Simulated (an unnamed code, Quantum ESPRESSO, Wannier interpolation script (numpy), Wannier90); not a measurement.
# Berry curvature and Hall response of Fe, part 3 of 3

Aim: the intrinsic anomalous Hall and Nernst conductivities of Fe, and how far they are converged.

Quantum ESPRESSO and Wannier90; PBE, plane waves, spinors with spin–orbit coupling; Wannier interpolation.

So far, Hall vector (S/cm (yz): step 8 (Hall conductivity by postw90) -409.

### 10. Berry-phase sums

Level of this step: Wannier interpolation of PBE plane-wave DFT on spinors with spin-orbit coupling, PseudoDojo norm-conserving fully relativistic potentials; rigid bands, intrinsic parts; majority spin along the axis (Wannier interpolation script (numpy)).

The Berry curvature peaks sharply where spin–orbit coupling splits states near the Fermi energy, so the sum is repeated on finer meshes, and a temperature smooths the occupation step.

A script takes Wannier90's subspace and gauge as they are, with no iterations of its own, and reads the exact spin matrices. Pairs of states closer than 0.02 eV are damped in the spin and orbital sums (the key broadening serves the optics alone). Meshes are rounded to multiples of the Wannier mesh, and the results are averaged over the point group, which imposes its zeros and equalities. The key l_leaves_out drops the listed p shells from the orbital operator. Vectors are given as (σ_yz, σ_zx, σ_xy). The axis is that of the majority spin, which the programs print as a positive magnetization (up less down electrons); the magnetic moment of electrons points against their spin, so papers that count along it give the other sign.

Input file berry.in:

```
seed = w
model = wannier90
reduce_mesh = true
fermi_energy = 18.33790
temperature = 300
threads = 4
electrons = 8
moments = 1.294 1.294 1.294
meshes = 49 49 49  105 105 105  154 154 154
outer_window = 9.77 70.02
frozen_window = 9.77 21.34
l_leaves_out = 2  # p shells of the metals
broadening = 0.05
plane = -0.5 -0.5 -0.0  1 0 0  0 1 0
plane_points = 61
node_window = 0.2
node_mesh = 14
```

Command:

```
$ python berry.py berry.in
```

Log:

```text
Wannier interpolation of Berry-phase quantities

 bands 38, functions 18, k-points 343 (7 7 7), neighbours 12
 states in the outer window: 30 to 37; frozen: 10 to 12
 subspace: Omega_I = 9.9161 A^2 [...]; least singular value of the projections 2.34e-01; [...]; share on the trial orbitals 0.9850
 total spread 18.1008 A^2
   n      centre (A)                     spread (A^2)
   1    0.0000    0.0000    0.0000     1.6127
   2    0.0000    0.0000    0.0000     1.6331
   3    0.0000    0.0000    0.0000     1.5672
   4    0.0000    0.0000    0.0000     1.5853
   5    0.0000    0.0000    0.0000     1.5672
   6    0.0000    0.0000    0.0000     1.5853
[...]
sums are averaged over 12 operations of the point group (6 with time reversal)
 Fermi level of the model for 8 electrons at 300 K: 18.3397 eV (+2 meV from the typed one)
 model ready after 21 s

 anomalous Hall conductivity at the Fermi level (S/cm)
   mesh            T = 0: yz          zx          xy    |  T: yz          zx          xy       seconds   points summed
   49   49   49       -508.8      -508.8      -508.8  |      -467.7      -467.7      -467.7      31.2    117649
  105  105  105       -492.3      -492.3      -492.3  |      -473.4      -473.4      -473.4      30.6    117992
  154  154  154       -513.7      -513.7      -513.7  |      -477.0      -477.0      -477.0      90.9    351232
 mesh 49 49 49: spin Hall z:xy x:yz y:zx     448.8     448.8     448.8; orbital    2081.4    2081.4    2081.4; Nernst  -0.010  -0.010  -0.010
 mesh 105 105 105: spin Hall z:xy x:yz y:zx     500.2     500.2     500.2; orbital    2072.6    2072.6    2072.6; Nernst   0.365   0.365   0.365
 mesh 154 154 154: spin Hall z:xy x:yz y:zx     463.1     463.1     463.1; orbital    2074.5    2074.5    2074.5; Nernst   0.374   0.374   0.374
 largest part removed by the averaging on the shifted mesh 49 49 49 (noise of model and mesh): ahc 43, shc 89, ohc 25

 at the Fermi level, T = 300 K: states below 8.000, density of states 0.996 /eV a cell
 anomalous Nernst conductivity yz zx xy (A/(m K)):     0.374     0.374     0.374
 plasma energies xx yy zz (eV):    6.443    6.443    6.443
 spin moment of the model (muB):    1.286    1.286    1.286
 orbital moment about the atoms (muB):   0.0319   0.0319   0.0319
 spin Hall conductivity ((hbar/e) S/cm); rows current, columns field
   x         0.0     -161.6      161.6
           163.2       14.5      463.1
          -163.2     -463.1      -14.5
   y       -14.5     -163.2     -463.1
           161.6        0.0     -161.6
           463.1      163.2       14.5
   z        14.5      463.1      163.2
          -463.1      -14.5     -163.2
          -161.6      161.6        0.0
 orbital (atom-centred) Hall conductivity ((hbar/e) S/cm); rows current, columns field
   x         0.0      -10.5       10.5
           -12.7        1.6     2074.5
            12.7    -2074.5       -1.6
   y        -1.6       12.7    -2074.5
            10.5        0.0      -10.5
          2074.5      -12.7        1.6
   z         1.6     2074.5      -12.7
         -2074.5       -1.6       12.7
           -10.5       10.5        0.0
[...]
curvature map on 61 x 61 points: largest |Omega| x y z (A^2)        8.9        8.9        8.9

 touching points of neighbouring bands within 0.2 eV: 4 found (5 s; the search isn't exhaustive)
    k (fractional)              lower band  E-EF (eV)  Chern number
  -0.4874  -0.4945  -0.4874        5       0.055 line or unresolved
   0.4874   0.4945   0.4874        5       0.055 line or unresolved
   0.4945   0.4874   0.4874        5       0.055 line or unresolved
   0.4874   0.4874   0.4945        5       0.055 line or unresolved

 done after 183 s
```

It took 3.1 min on 4 threads of Arm Neoverse N1, shared host; peak memory 0.49 GiB; 11 min of CPU time.

The model follows the run's bands within 1.5 eV of the Fermi energy to 7.1 meV r.m.s. and 55 meV at worst, inside the 50 and 400 meV that were set as limits.

On the meshes from coarse to fine the Hall conductivity along the spin axis at 300 K reads -810, -820 and -826 S/cm. The last step changes it by under 1 %, so at the Fermi energy the sum has settled for this model.

T = 300 K, mesh [154, 154, 154]. Table of anomalous Hall conductivity, yz = zx = xy by shift of the Fermi energy, zero at the neutral filling:

| shift of the Fermi energy (eV) | anomalous Hall conductivity, yz = zx = xy (S/cm) |
| --- | --- |
| -1.50 | 426 |
| -1.35 | -143 |
| -1.20 | -244 |
| -1.05 | -142 |
| -0.95 | -477 |
| -0.80 | 215 |
| -0.65 | 255 |
| -0.50 | -93.9 |
| -0.35 | -335 |
| -0.20 | -365 |
| -0.05 | -432 |
| 0.00 | -477 |
| 0.05 | -487 |
| 0.20 | -447 |
| 0.35 | -363 |
| 0.50 | -253 |
| 0.65 | -232 |
| 0.80 | -216 |
| 0.95 | -205 |
| 1.05 | -206 |
| 1.20 | -220 |
| 1.35 | -244 |
| 1.50 | -281 |

Sign(Ω) log10(1 + |Ω|/Å²), Ω along x of the filled states over k along [1.0, 0.0, 0.0] and k along [0.0, 1.0, 0.0].

Ten even steps from '_' (-0.28) to '@' (0.45), each cell a mean:
```
========------==============++**======------================
++##%%==--------==========++@@@@++====--------==============
++**%%++----------==========**##**++====--------============
==++++==========================++++======------============
====++++====================================----============
======++====================================================
======++==================------============------==========
====++++==========++****++----------======----------========
==++++++==========++##@@**--::::------======----------======
++++++++============****------------==========--------::--==
**%%**==============++++----------================--::__++++
++++__::--================----------++++==============**%%**
==--::--------==========------------****============++++++++
======----------======------::::--**@@##++==========++++++==
========----------======----------++****++==========++++====
==========------============------==================++======
====================================================++======
============----====================================++++====
============------======++++==========================++++==
============--------====++**##**==========----------++%%**++
==============--------====++@@@@++==========--------==%%##++
================------======**++==============------========
```
Columns: k along [1.0, 0.0, 0.0] from -0.5 to 0.5; rows upwards: k along [0.0, 1.0, 0.0] from -0.5 to 0.5.

Touching points found near the Fermi energy:

| k1 | k2 | k3 | lower band of the model | E - EF (eV) | Chern number (0: line or unresolved) |
| --- | --- | --- | --- | --- | --- |
| -0.4874 | -0.4945 | -0.4874 | 5 | 0.055 | 0 |
| 0.4874 | 0.4945 | 0.4874 | 5 | 0.055 | 0 |
| 0.4945 | 0.4874 | 0.4874 | 5 | 0.055 | 0 |
| 0.4874 | 0.4874 | 0.4945 | 5 | 0.055 | 0 |

### 11. Spin Hall conductivity by postw90

postw90 gives one component by its own formula, as a check of size and sign.

Input file w.win:

```
(the same file with)
berry = true
berry_task = shc
shc_method = qiao
berry_kmesh = 42 42 42
shc_alpha = 1
shc_beta = 2
shc_gamma = 3
kubo_adpt_smr = false
kubo_smr_fixed_en_width = 0.05
fermi_energy_min = 17.3379
fermi_energy_max = 19.3379
fermi_energy_step = 0.1
```

Command:

```
$ OMP_NUM_THREADS=1 mpirun -n 4 postw90.x w > shc.out
```

Log:

```text
[excerpt: banners, tables of k-points and intermediate centres left out]
                                    SYSTEM
                                    ------
                              Lattice Vectors (Ang)
                    a_1    -1.420163   1.420163   1.420163
                    a_2     1.420163  -1.420163   1.420163
                    a_3     1.420163   1.420163  -1.420163
                   Unit Cell Volume:      11.45710  (Ang^3)
                        Reciprocal-Space Vectors (Ang^-1)
                    b_1     0.000000   2.212135   2.212135
                    b_2     2.212135   0.000000   2.212135
                    b_3     2.212135   2.212135   0.000000
 *----------------------------------------------------------------------------*
 |   Site       Fractional Coordinate          Cartesian Coordinate (Ang)     |
 +----------------------------------------------------------------------------+
 | fe   1   0.00000   0.00000   0.00000   |    0.00000   0.00000   0.00000    |
 *----------------------------------------------------------------------------*
 *-------------------------------- POSTW90 -----------------------------------*
 |  Number of Wannier Functions               :                18             |
 |  Number of electrons per state             :                 1             |
 |  Scissor shift applied to conduction bands :             0.000             |
 |  Number of valence bands                   :       not defined             |
 |  Fermi energy     :      21 steps from   17.338 to   19.338 eV             |
 |  Output verbosity (1=low, 5=high)          :                 1             |
 |  Timing Level (1=low, 5=high)              :                 1             |
 |  Optimisation (0=memory, 3=speed)          :                 3             |
[... cut ...]
 +----------------------------------------------------------------------------+
 | Completeness relation is fully satisfied [Eq. (B1), PRB 56, 12847 (1997)]  |
 +----------------------------------------------------------------------------+
 |                  b_k Vectors (Ang^-1) and Weights (Ang^2)                  |
 |                  ----------------------------------------                  |
 |            No.         b_k(x)      b_k(y)      b_k(z)        w_b           |
 |            ---        --------------------------------     --------        |
 +----------------------------------------------------------------------------+
 |                           b_k Directions (Ang^-1)                          |
 |                           -----------------------                          |
 |            No.           x           y           z                         |
 |            ---        --------------------------------                     |
 +----------------------------------------------------------------------------+
 Reading restart information from file w.chk :
 written on   at 19:25:45 ... done
 Reading overlaps from w.mmn in get_AA_R
 Reading spin matrices from w.spn in get_SS_R : Created
 Reading spin matrices from w.spn in get_SHC_R : Created
 Reading overlaps from w.mmn in get_SHC_R
 Properties calculated in module  b e r r y
   * Spin Hall Conductivity
     Qiao's SHC (Phys.Rev.B 98.214402)
     Fermi energy scan
 Calculation started
 Interpolation grid: 42 42 42
 Using fixed smearing
       fixed smearing width    0.050 eV
 Output data files related to Spin Hall conductivity:
   * w-shc-fermiscan.dat
 All done: postw90 exiting
```

The component asked for, z:xy, has its spin off the axis of the moments.

T = 0 K, mesh [42, 42, 42]. Table of spin Hall conductivity, z:xy by shift of the Fermi energy, zero at the Fermi energy typed for the model:

| shift of the Fermi energy (eV) | spin Hall conductivity, z:xy ((hbar/e) S/cm) |
| --- | --- |
| -1.000 | -166 |
| -0.900 | 7.4 |
| -0.800 | -1013 |
| -0.700 | -1236 |
| -0.600 | -144 |
| -0.500 | -97.1 |
| -0.400 | 213 |
| -0.300 | 23 |
| -0.200 | 431 |
| -0.100 | 214 |
| 0.000 | 288 |
| 0.100 | 264 |
| 0.200 | 485 |
| 0.300 | 162 |
| 0.400 | 87.7 |
| 0.500 | 222 |
| 0.600 | 242 |
| 0.700 | 36.8 |
| 0.800 | 93.9 |
| 0.900 | 42.3 |
| 1.000 | 100 |

The scan is centred on the Fermi energy typed for the model. At zero temperature and on this coarse mesh it is a rough check: at zero shift it gives 288, and the dense sum at 300 K gave 463 for this component. The two also damp close pairs of states differently (0.05 and 0.02 eV), which matters where spin–orbit splittings are that small.

### 12. A check by hand

The volume an atom is 11.46 Å³, and its cube root, d = 2.25 Å, serves as a length scale. One conductance quantum over that length gives (e²/h)/d = 3.874×10⁻⁵ S / 2.25×10⁻⁸ cm = 1722 S/cm. The computed -826 S/cm is -0.48 of that. For a sample with a resistivity of 50 μΩ cm (σ = 2×10⁴ S/cm, a value assumed for the example) the Hall angle would be -826/20000 = -4.1 %.

### 13. Results

```json
{"state": "ferromagnetic", "anomalous Hall conductivity at 300 K (yz, zx, xy)": "-477, -477, -477 S/cm", "anomalous Nernst conductivity at 300 K": "0.37, 0.37, 0.37 A/(m K), in doubt", "Wannier functions": "18, miss along the path 7.1 meV r.m.s. near the Fermi energy"}
```

In words: At 300 K the intrinsic Hall conductivity along the spin axis is -826 S/cm. In doubt: the Nernst value (the coarsest mesh lies far off, so two meshes alone agree). A shift of the Fermi energy by ±0.1 eV moves the largest component between -487 and -384 S/cm. The curvature on the map reaches about 8.9 Å². No headline spin Hall value is taken, since the listed components don't have their spin along these moments. Only the intrinsic part is computed; wherever there are carriers, scattering adds side-jump and skew parts of either sign. The typed magnetic state was kept.

Computed beside measured (counted along the magnetisation):

| run | computed (S/cm) | measured | ratio |
| --- | --- | --- | --- |
| PBE | 826 | 1032 | 0.80 |

How well it matches: The last run gives 0.80 of the measured value, fair agreement. The cited paper computes 753 S/cm itself, close to the value here, so the miss is not peculiar to this run. The direction of the moments in the measurement isn't matched here. Measured values hold side-jump and skew-scattering parts, disorder and temperature, and differ between samples; the intrinsic part is sensitive to where the functional puts states near the Fermi energy.

[Logs and program files are shortened in this print: banners, set-up blocks, solver, clock and traceback lines can be left out without a mark of their own.]

[Logs are printed without paths, hosts, clocks, repeated set-up lines and the standing remarks that a program may print on its own settings, such as how far it seeks lower states.]

[Hosts, paths, dates, database ids (printed as entryN), source tags and the programs' standing remarks are cut or masked in the printed files.]

[Where a cell is said to come from a database of computed structures, the database is the Materials Project.]

[Lattice constants of own cells that a recipe calls measured were typed without a cited source.]

[This study's Quantum ESPRESSO runs used version 7.5.]
